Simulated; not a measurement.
# Bands by layer and vacuum level of monolayer T-MnBr2, part 2 of 4

How far below the vacuum do the levels of monolayer T-MnBr2 lie, and where along the normal do they sit?

DFT, LDA, plane-wave PAW, default files, scalar-relativistic.

So far, gap on the k-mesh (eV): step 2 (the crystal that the slab is cut from) 1.09.

## Step 3: Relaxing the atoms

System of this step: MnBr2. The cell holds 3 atoms: 2 Br and 1 Mn. Its edges and angles: a = 3.820 Å, b = 3.820 Å, c = 18.095 Å, α = 90.0°, β = 90.0°, γ = 120.0°. It derives from MnBr2. How the cell was made: sheets cut from a layered crystal; 1 sheet. Regions: L1, 1 atom (1 Br); L2, 1 atom (1 Mn); L3, 1 atom (1 Br). Vacuum lies along c.

The cut or typed positions aren't at rest, and spectra shift with geometry, so the relaxation comes first. A dispersion term is on. Its parameters are those fitted for PBE, a rough choice beside LDA, which binds strongly by itself.

The input, input.yaml:

```yaml
crystal:
  lattice:
    - [3.82, 0.0, 0.0]
    - [-1.91, 3.308217042, 0.0]
    - [0.0, 0.0, 18.095]
  atoms:
    - { symbol: Br, position: [0.333333333, 0.666666667, 0.585520862] }
    - { symbol: Mn, position: [0.0, 0.0, 0.5], spin: 4.0 }
    - { symbol: Br, position: [0.666666667, 0.333333333, 0.414479138] }
magnetization:
  spin_polarized: true
kpoints:
  mp_grid: { grid: [6, 6, 1] }
scf:
  occupations: { method: fermi_dirac, width: 0.02 }
  n_extra_bands: 8
hamiltonian:
  xc: lda
  pseudopotentials: { kind: paw }
  dispersion: d3bj
output:
  forces: true
  write_potential: true
  volumetric_format: []
relax:
  f_tol: 0.03
  max_steps: 45
  cell: { fix: [c, alpha, beta] }
```

Launch:

```sh
> dft run input.yaml --threads 2 --pin off --max-ram 4096MiB --backend cpu --events-out ev --progress --plain --runs-dir out
```

Numbers of over 12 decimals in the logs are rounded to 6 here.

The program printed:

```text
Warning: the engine holds no damping parameters fitted to this dispersion correction and functional, so the run takes those fitted to pbe (hamiltonian.dispersion, under Limitations)
[...]
Crystal: 3 atoms, lattice volume = 228.674 Å³
Basis set: ecut = 420 eV, 4429 PW (Γ)
Bands: 23, of which v1, the nominal top of the filled ones, is band 15 counted from 1 (14 counted from 0)
Symmetry: 12 space group operations
[...]
k-points: 7 of 36
[...]
Starting moments: Σ|m| = 4 μB on 1 of 3 sites
[...]
iter 1 solved again at ethr=1.40e-3 eV; its pass at ethr=3.10e-3 eV (dr2=4.05e-1 eV) is discarded
[...]
SCF iter  11: F=-9231.040257 eV  HF=-9231.040257 eV  |F-HF|=3.64e-12  |Δ(HF+E_count)|=  1.82e-11  Δρ=1.22e-8 (↑1.22e-8 ↓8.24e-9)  dr2=1.12e-12  dr2_m=1.88e-14  M=5.000 μB ∫|m|=5.001 μB  ethr=1.00e-12  ⟨swp⟩=5.1  Hψ=1391  notcnv=0
SCF 1 converged in 11 iterations: F = -9231.040257 eV  dr2 = 1.12e-12
[...]
relax step   1: F+E_penalty+E_count = -9231.04025702 eV  Δ(F+E_penalty+E_count) = +0.000e0 eV  max|allowed force component| = 6.425e-1 eV/Å  Δτ_max = 0.0000 Å  P = -1.608 GPa  Ω = 228.674 Å³  fix = [c, alpha, beta]  reactions: c -1.401 GPa  (11 SCF iters, accepted)
Crystal: 3 atoms, lattice volume = 219.211 Å³
Basis set: ecut = 420 eV, 4321 PW (Γ)
[...]
Starting moments: Σ|m| = 4 μB on 1 of 3 sites; this step starts from the density that it was given
[...]
SCF iter   7: F=-9231.092452 eV  HF=-9231.092452 eV  |F-HF|=3.40e-8  |Δ(HF+E_count)|=   3.34e-7  Δρ=3.19e-6 (↑2.89e-6 ↓3.19e-6)  dr2=5.68e-8  dr2_m=6.98e-9  M=5.000 μB ∫|m|=5.001 μB  ethr=1.03e-9  ⟨swp⟩=8.8  Hψ=2291  notcnv=0
WARN: dispersion: an atom stands within reach of a switch of its C6 between two reference coordination numbers of its element: through that C6 alone, e_disp changes by 0.025 eV or more while the distances to its neighbours run over a stretch of 0.05 Å that contains this geometry (sites counted from 0 in the run's list of atoms or, in a supercell that it derives, in that cell's: here a list of 3) — site 1 (Mn): coordination number 5.663 (about 5.47 to 5.85 with every neighbour 0.05 Å farther or nearer), switch near 5.763 between the references 1.641 (weight 1.00) and 9.885 (weight 0.00), e_disp changing by some 0.14 eV. [rest of the remark cut]
SCF 2 converged in 7 iterations: F = -9231.092452 eV  dr2 = 5.68e-8
[...]
relax step   2: F+E_penalty+E_count = -9231.09245160 eV  Δ(F+E_penalty+E_count) = -5.219e-2 eV  max|allowed force component| = 7.101e-1 eV/Å  Δτ_max = 0.1683 Å  P = +0.803 GPa  Ω = 219.211 Å³  energy of the carried Pulay correction = +6.642e-4 eV  fix = [c, alpha, beta]  reactions: c +1.425 GPa  (7 SCF iters, dr2 threshold 3.00e-7 eV, accepted)
Crystal: 3 atoms, lattice volume = 217.089 Å³
Basis set: ecut = 420 eV, 4261 PW (Γ)
[...]
SCF iter   8: F=-9231.163091 eV  HF=-9231.163091 eV  |F-HF|=5.06e-10  |Δ(HF+E_count)|=   3.52e-9  Δρ=4.48e-7 (↑4.48e-7 ↓2.66e-7)  dr2=6.47e-10  dr2_m=1.46e-10  M=5.000 μB ∫|m|=5.001 μB  ethr=3.24e-11  ⟨swp⟩=6.9  Hψ=1905  notcnv=0
SCF 3 converged in 8 iterations: F = -9231.163091 eV  dr2 = 6.47e-10
relax step   3: F+E_penalty+E_count = -9231.16309093 eV  Δ(F+E_penalty+E_count) = -7.064e-2 eV  max|allowed force component| = 4.280e-2 eV/Å  Δτ_max = 0.1100 Å  P = -0.311 GPa  Ω = 217.089 Å³  energy of the carried Pulay correction = +8.170e-4 eV  fix = [c, alpha, beta]  reactions: c -0.095 GPa  (8 SCF iters, dr2 threshold 3.00e-7 eV, accepted)
[...]
relax step   4: F+E_penalty+E_count = -9231.16967512 eV  Δ(F+E_penalty+E_count) = -6.584e-3 eV  max|allowed force component| = 1.979e-2 eV/Å  Δτ_max = 0.0128 Å  P = -0.107 GPa  Ω = 213.031 Å³  energy of the carried Pulay correction = +1.113e-3 eV  fix = [c, alpha, beta]  reactions: c -0.047 GPa  (7 SCF iters, dr2 threshold 3.00e-7 eV, accepted)
[...]
relax step   5: F+E_penalty+E_count = -9231.17046357 eV  Δ(F+E_penalty+E_count) = -7.885e-4 eV  max|allowed force component| = 9.772e-5 eV/Å  Δτ_max = 0.0044 Å  P = +0.003 GPa  Ω = 211.249 Å³  energy of the carried Pulay correction = +1.245e-3 eV  fix = [c, alpha, beta]  reactions: c -0.002 GPa  (6 SCF iters, dr2 threshold 4.75e-8 eV, accepted)
[...]
SCF iter   1: F=—  HF=-9231.169258 eV  |F-HF|=—  |Δ(HF+E_count)|=         —  Δρ=3.70e-5 (↑2.51e-5 ↓3.70e-5)  dr2=1.33e-6  dr2_m=4.50e-7  M=5.000 μB ∫|m|=5.001 μB  β_m=0.65  ethr=4.64e-6  ⟨swp⟩=3.9  Hψ=3000  notcnv=0  defer=1
eigensolver tolerance schedule: the retry pair's looser diagonalisation over-reported the residual by 1010.62 of it (diagonalisation noise at an unbounded share of the residual, at the tolerance the schedule requests for it); recorded, not acted on — ethr = c·dr2/N_el stays at c = 1.0e-1
[...]
SCF iter   2: F=—  HF=-9231.169242 eV  |F-HF|=—  |Δ(HF+E_count)|=   1.59e-5  Δρ=1.86e-5 (↑1.86e-5 ↓1.12e-5)  dr2=1.09e-6  dr2_m=1.63e-7  M=5.000 μB ∫|m|=5.001 μB  β_m=0.47  ethr=4.59e-9  ⟨swp⟩=3.6  Hψ=745  notcnv=0  defer=2
[...]
SCF iter   8: F=-9231.169243 eV  HF=-9231.169243 eV  |F-HF|=0.00e0  |Δ(HF+E_count)|=  2.36e-11  Δρ=3.29e-8 (↑3.29e-8 ↓2.55e-8)  dr2=1.60e-12  dr2_m=2.59e-13  M=5.000 μB ∫|m|=5.001 μB  ethr=1.00e-12  ⟨swp⟩=6.7  Hψ=1570  notcnv=0
[...]
SCF 6 converged in 8 iterations: F = -9231.169243 eV  dr2 = 1.60e-12
relax step   6: F+E_penalty+E_count = -9231.16924256 eV  Δ(F+E_penalty+E_count) = +1.221e-3 eV  max|allowed force component| = 6.979e-5 eV/Å  Δτ_max = 0.0000 Å  P = +0.003 GPa  Ω = 211.249 Å³  fix = [c, alpha, beta]  reactions: c -0.002 GPa  stress off target by 5.35e-3 GPa on what of the cell is left free  SCF on the basis re-selected at this cell (its energy is not comparable with the rows above)  (8 SCF iters)
basis re-selected at this cell: Δ(F+E_penalty+E_count) = +1.221e-3 eV, ΔP = +0.000 GPa vs the last step (what re-selecting the basis moved, of the pressure what is left beyond the Pulay correction that the steps carried, after the strain that the cell walked since its last selection, with what the two solves' SCF thresholds leave and, on support functions, any second-order correction that the steps lacked; it is no measure of the basis error at this ecutwfc). The dense FFT grid was sized anew with the basis: this SCF ran on 25×25×125 points, the steps before it on 27×27×125, so part of this shift can come from that change (see relax.cell in the input reference). [rest of the remark cut]
WARN: The output density's exchange-correlation potential varies sharply where the density is thin. Do not read a vacuum level from v_tot or v_xc, or from such a field of the output density. On a cell that repeats whose density bears no net charge and no dipole along the vacuum's axis use v_es (v_loc + v_h of the components); under efield.dipole_correction with no amplitude use v_es + v_field, which holds any externa [...]
SCF converged after 8 iterations
Magnetization: 5.0000 μB (17.0000 up, 12.0000 down)
Absolute magnetization: 5.0000 μB (∫|ρ↑−ρ↓|, with the PAW one-centre terms)
[...]
Per-site moments (μB) at R_I (Å): [(0.137667, 1.072707), (4.284645, 1.072707), (0.137667, 1.072707)]
Free energy (F): -9231.169243 eV
[...]
Internal energy: -9231.169243 eV  (E = F + TS)
E sigma→0 (E₀):  -9231.169243 eV
Fermi energy:    -1.205707 eV
[...]
--- Forces (eV/Å), atoms counted from 1 ---
  atom   1  Br     0.00000000     0.00000000     0.00006979
  atom   2  Mn     0.00000000     0.00000000     0.00000000
  atom   3  Br    -0.00000000    -0.00000000    -0.00006979
  max |Σ_I F_I| component: 1.85e-17 eV/Å
--- Stress (GPa, compression-positive) ---
        0.005346      -0.000000       0.000000
        0.000000       0.005346      -0.000000
        0.000000      -0.000000      -0.001564
  P = ⅓ Tr σ = 0.0030 GPa (0.030 kbar)
--- Band table (eV; the first three rows and the last of 14) ---
  k-point 0 ↑: bands = [... 11 lower, -4.0296, -3.6670, -3.3723, -3.3723, -1.5520, -1.5520, 1.5830, 2.7404, ... 4 higher]
  k-point 1 ↑: bands = [... 11 lower, -4.0417, -3.9240, -3.2542, -3.2499, -2.2004, -1.6824, 2.5596, 3.6747, ... 4 higher]
  k-point 2 ↑: bands = [... 11 lower, -4.5993, -4.0254, -3.4750, -3.3585, -2.0829, -1.7382, 2.7172, 3.4917, ... 4 higher]
  k-point 6 ↓: bands = [... 11 lower, -4.5705, -0.0745, 0.1113, 0.1113, 0.9480, 0.9480, 4.1568, 5.3830, ... 4 higher]
--- Relaxed structure (5 steps of the walk, 5 accepted, 1 SCFs on fresh bases) ---
  F+E_penalty+E_count = -9231.16924256 eV   max|allowed force component| = 6.979e-5 eV/Å   (the final SCF, on the basis selected at the relaxed cell)
  cell:  # Å, volume = 211.2486 Å³
    - [3.671574, 0.0, 0]
    - [-1.835787, 3.179676, 0]
    - [0, 0, 18.095]
  atoms:
    - { symbol: Br, position: [0.333333, 0.666667, 0.583247] }
    - { symbol: Mn, position: [0, 0, 0.5] }
    - { symbol: Br, position: [0.666667, 0.333333, 0.416753] }
```

Elapsed: 15 s, on 2 threads of Arm Neoverse V2, shared host; peak memory 0.44 GiB; 28 s of CPU time.

Relaxation path:

| step | energy less that of the first step (eV) | largest force component (eV/Å) | pressure (GPa) | volume (Å³) |
| --- | --- | --- | --- | --- |
| 1 | 0.0000 | 0.6425 | -1.61 | 228.67 |
| 2 | -0.0522 | 0.7101 | 0.80 | 219.21 |
| 3 | -0.1228 | 0.0428 | -0.31 | 217.09 |
| 4 | -0.1294 | 0.0198 | -0.11 | 213.03 |
| 5 | -0.1302 | 0.0001 | 0.00 | 211.25 |
| 6* | -0.1290 | 0.0001 | 0.00 | 211.25 |

Relaxation steps marked * repeat the geometry before them on a plane-wave basis chosen anew for their cell, so energy and pressure can jump there.

Forces are held to the 12 operations that the run works with; a distortion that breaks them can't arise in this run.

```csv
cell as run,before,after,change
a (Å),3.820,3.672,-3.9 %
b (Å),3.820,3.672,-3.9 %
```

The atoms that moved most (Å, along periodic axes as changes of fractional coordinates times the final cell, across vacuum about the mean position):

```
atom     dx     dy      dz  length
 Br1  0.000  0.000  -0.041   0.041
 Br3  0.000  0.000   0.041   0.041
```

Final coordinates:

```cif
data_structure
_symmetry_space_group_name_H-M 'P 1'
_symmetry_Int_Tables_number 1
_cell_length_a 3.6716
_cell_length_b 3.6716
_cell_length_c 18.0950
_cell_angle_alpha 90.000
_cell_angle_beta 90.000
_cell_angle_gamma 120.000
_cell_volume 211.25
loop_
_atom_site_label
_atom_site_type_symbol
_atom_site_fract_x
_atom_site_fract_y
_atom_site_fract_z
_atom_site_occupancy
Br1 Br 0.33333 0.66667 0.58325 1
Mn2 Mn 0.00000 0.00000 0.50000 1
Br3 Br 0.66667 0.33333 0.41675 1
```

Numbers from this step:

- free energy: -9231.1692 eV
- Fermi energy: -1.206 eV
- gap by band count: 0.7006 eV
- site moments: 0.1377, 4.285, 0.1377 μB
- pressure: 0.003043 GPa

The relaxation ends with a largest force component of 7.0e-5 eV/Å.

## Step 4: Layer-resolved bands, DOS and potential

The main run: bands along the zone's path, the projected DOS and the planar potential.

The input, input.yaml:

```yaml
crystal:
  lattice:
    - [3.6715741037, 0.0, 0.0]
    - [-1.8357870519, 3.1796764457, 0.0]
    - [0.0, 0.0, 18.095]
  atoms:
    - { symbol: Br, position: [0.3333333333, 0.6666666667, 0.5832472832] }
    - { symbol: Mn, position: [0.0, 0.0, 0.5], spin: 4.0 }
    - { symbol: Br, position: [0.6666666667, 0.3333333333, 0.4167527168] }
magnetization:
  spin_polarized: true
kpoints:
  mp_grid: { grid: [12, 12, 1] }
scf:
  occupations: { method: fermi_dirac, width: 0.02 }
  n_extra_bands: 8
hamiltonian:
  xc: lda
  pseudopotentials: { kind: paw }
output:
  forces: true
  write_potential: true
  volumetric_format: []
  efg: { contact_densities: true }
  dos:
    projected: true
    de: 0.05
    e_range: [-30, 12]
    method: { smearing: { sigma: 0.12, scheme: gaussian } }
  eigenstates:
    kpoints:
      - [0.33333333, 0.33333333, 0.0]
      - [0.31666667, 0.31666667, 0.0]
      - [0.3, 0.3, 0.0]
      - [0.28333333, 0.28333333, 0.0]
      - [0.26666667, 0.26666667, 0.0]
      - [0.25, 0.25, 0.0]
      # [... 40 more points ...]
      - [0.36666667, 0.26666667, 0.0]
      - [0.35, 0.3, 0.0]
    e_range: [-8.0, 6.0]
    unfold:
      supercell_matrix: [[1, 0, 0], [0, 1, 0], [0, 0, 1]]
      layers:
        axis: 3
        edges: [0.193424, 0.435859, 0.45724, 0.54276, 0.564141, 0.806576]
```

The program printed:

```text
[...]
Crystal: 3 atoms, lattice volume = 211.249 Å³
Basis set: ecut = 420 eV, 4129 PW (Γ)
Bands: 23, of which v1, the nominal top of the filled ones, is band 15 counted from 1 (14 counted from 0)
Symmetry: 12 space group operations
[...]
k-points: 19 of 144
[...]
Starting moments: Σ|m| = 4 μB on 1 of 3 sites
[...]
SCF iter  12: F=-9230.464987 eV  HF=-9230.464987 eV  |F-HF|=1.09e-11  |Δ(HF+E_count)|=   5.18e-8  Δρ=3.47e-8 (↑1.06e-8 ↓3.47e-8)  dr2=6.34e-12  dr2_m=5.10e-13  M=5.000 μB ∫|m|=5.001 μB  ethr=1.67e-12  ⟨swp⟩=7.0  Hψ=4681  notcnv=0
SCF 1 converged in 12 iterations: F = -9230.464987 eV  dr2 = 6.34e-12
[...]
NSCF: frozen V_eff on 48 k-points
SCF converged after 12 iterations
Magnetization: 5.0000 μB (17.0000 up, 12.0000 down)
Absolute magnetization: 5.0000 μB (∫|ρ↑−ρ↓|, with the PAW one-centre terms)
[...]
Per-site moments (μB) at R_I (Å): [(0.137761, 1.072707), (4.284273, 1.072707), (0.137761, 1.072707)]
Free energy (F): -9230.464987 eV
[...]
Internal energy: -9230.464987 eV  (E = F + TS)
E sigma→0 (E₀):  -9230.464987 eV
Fermi energy:    -1.206497 eV
[...]
--- Forces (eV/Å), atoms counted from 1 ---
  atom   1  Br    -0.00000000     0.00000000     0.07539610
  atom   2  Mn     0.00000000     0.00000000     0.00000000
  atom   3  Br     0.00000000    -0.00000000    -0.07539610
  max |Σ_I F_I| component: 9.25e-18 eV/Å
[...]
atom   1  Br V_zz =    -1.368218   η = 0.0000   by run symmetry: allowed
[...]
atom   2  Mn V_zz =    -0.322330   η = 0.0000   by run symmetry: allowed
[...]
atom   3  Br V_zz =    -1.368218   η = 0.0000   by run symmetry: allowed
[...]
--- Band table (eV; the first three rows and the last of 38) ---
  k-point 0 ↑: bands = [... 11 lower, -4.0287, -3.6661, -3.3734, -3.3734, -1.5523, -1.5523, 1.5826, 2.7401, ... 4 higher]
  k-point 1 ↑: bands = [... 11 lower, -4.1464, -3.8434, -3.3111, -3.2876, -1.7953, -1.5960, 1.8868, 3.1219, ... 4 higher]
  k-point 2 ↑: bands = [... 11 lower, -4.0426, -3.9233, -3.2546, -3.2496, -2.2004, -1.6827, 2.5591, 3.6743, ... 4 higher]
  k-point 18 ↓: bands = [... 11 lower, -4.5712, -0.0739, 0.1117, 0.1117, 0.9483, 0.9483, 4.1566, 5.3827, ... 4 higher]
```

Wall time 21 s (2 threads); peak memory 0.54 GiB; 40 s of CPU time.

Numbers from this step:

```yaml
free_energy: -9230.4650 eV
gap_by_band_count: 0.7013 eV
site_moments: 0.1378, 4.284, 0.1378 μB
zero_of_energy: Fermi level
share_of_occupied_states_in_no_projected_shell: 0.0082 of the occupied states in the window
dos_at_the_fermi_level: 3.00e-4 states/eV/cell
```

A(k,E), total, spin up over k along the path and E. Zero: Fermi level.

Ten even steps from '0' (0.02 eV⁻¹) to '9' (4.89 eV⁻¹), each cell a mean:
```
111122211222322323322222220001
111100012012222012321001002221
000000000210000210002222220000
000000000022222000000000000000
000000000000000000000000000000
000000000000000000000000000000
000000000000000000000000000000
000000000000000000000000000000
000000000000100000000000000000
122222123455555433334555543221
443334443210000233322100012344
000011111111111111100000000000
667766655567876555555554556666
222223455699999766533444433222
000133223531112433455544411000
554333443111111132111233355555
445775444555555544555555556644
554333332100000123332211112355
433333222222222222332222221234
000000000000000000001222222100
000000000000000000000000000000
000000000000000000000000000000
```
Columns: k along the path (Å⁻¹) from 0 to 2.70; rows upwards: E (eV) from -7.7 to 4.96.

A(k,E), total, spin dn over k along the path and E. Zero: Fermi level.

Ten even steps from '_' (0.02 eV⁻¹) to '@' (5.02 eV⁻¹), each cell a mean:
```
______________::....----::----....::::--::::::::::::::______
________________..::__..::..__::::________::::::::__________
____________________::::..::::..____________________________
______________________......________________________________
----------::......::::======--::::::::--==++++++++====------
--------====++++++==--::..::--========--::::::::::::--------
%%######**++++++======--::--==++++++++++============++**##%%
____....::::----====++******++==------::::::....::::::::..__
________________________________________..........__________
____________________________________________________________
____________________________________________________________
______________________..::::________________________________
______________..----++==--==++==--::..______________________
____....::==++++==++++==++++==**====++**++==::::....________
++++++++++==--==++--====--====--====------++%%@@@@@@%%**++++
------====--------::__________..::::------::..____..--==----
--==--::::----::__________________::--::..____________::==--
++========--::::::::::......::::::::--------::::::::----==++
______________________......____________..::::::::::::::____
____________________________________________________________
____________________________________________________________
____________________________________________________________
```
Columns: k along the path (Å⁻¹) from 0 to 2.70; rows upwards: E (eV) from -7.7 to 4.96.

A(k,E), top over k along the path and E. Zero: Fermi level.

Ten even steps from '0' (0.01 eV⁻¹) to '9' (2.03 eV⁻¹), each cell a mean:
```
000111232344444434443333321000
111000013223332232211122211111
000000000232122210001111110000
000000000012322000000000000000
000000000001211000001111100000
000000111110001111000000000000
000000000000000000000000000000
000000000000000000000000000000
000000000000000000000000000000
000110011223332211111222211000
111111211100000111110000001111
000000000112321110000000000000
000111224578888653211000000000
000123566776667766655422210000
444565445443334444456799986444
555544443200000133333322356655
666555432221112223443322234566
766544432211111223344333333467
333222111111111111123333333333
000000000000000000000122221100
000000000000000000000000000000
000000000000000000000000000000
```
Columns: k along the path (Å⁻¹) from 0 to 2.70; rows upwards: E (eV) from -7.7 to 4.96.

A(k,E), middle over k along the path and E. Zero: Fermi level.

Ten even steps from '0' (0.02 eV⁻¹) to '9' (3.75 eV⁻¹), each cell a mean:
```
000111110000000001122111111000
110000001000100011110111101111
000000000010000100001111110000
000000000001110000000000000000
433332111123442222234555554444
334445555432123444443222233333
998876555443234566665555566789
111123344556766433322211223211
000000000000100000001111100000
112221112233333222223344433211
333223332100000122221100012233
000001111100000111100000000000
777776554443334445556665667777
332334555579998655555555543333
222222233442223433333344433222
333223322110101122112211233333
333444332344444333433333333333
333222333211111223322111111233
111111111122222211111111111111
000000000000000000000111111000
000000000000000000000000000000
000000000000000000000000000000
```
Columns: k along the path (Å⁻¹) from 0 to 2.70; rows upwards: E (eV) from -7.7 to 4.96.

(Continued in part 3 of 4.)

[Logs are printed without paths, hosts, clocks, repeated set-up lines and the standing remarks that a program may print on its own settings, such as how far it seeks lower states.]

[Hosts, paths, dates, database ids (printed as entryN), source tags and the programs' standing remarks are cut or masked in the printed files.]

[Maps of the electrostatic potential energy from the program leave out the sawtooth potential of an applied field or a dipole correction, so their vacuum need not be flat; work functions include it.]
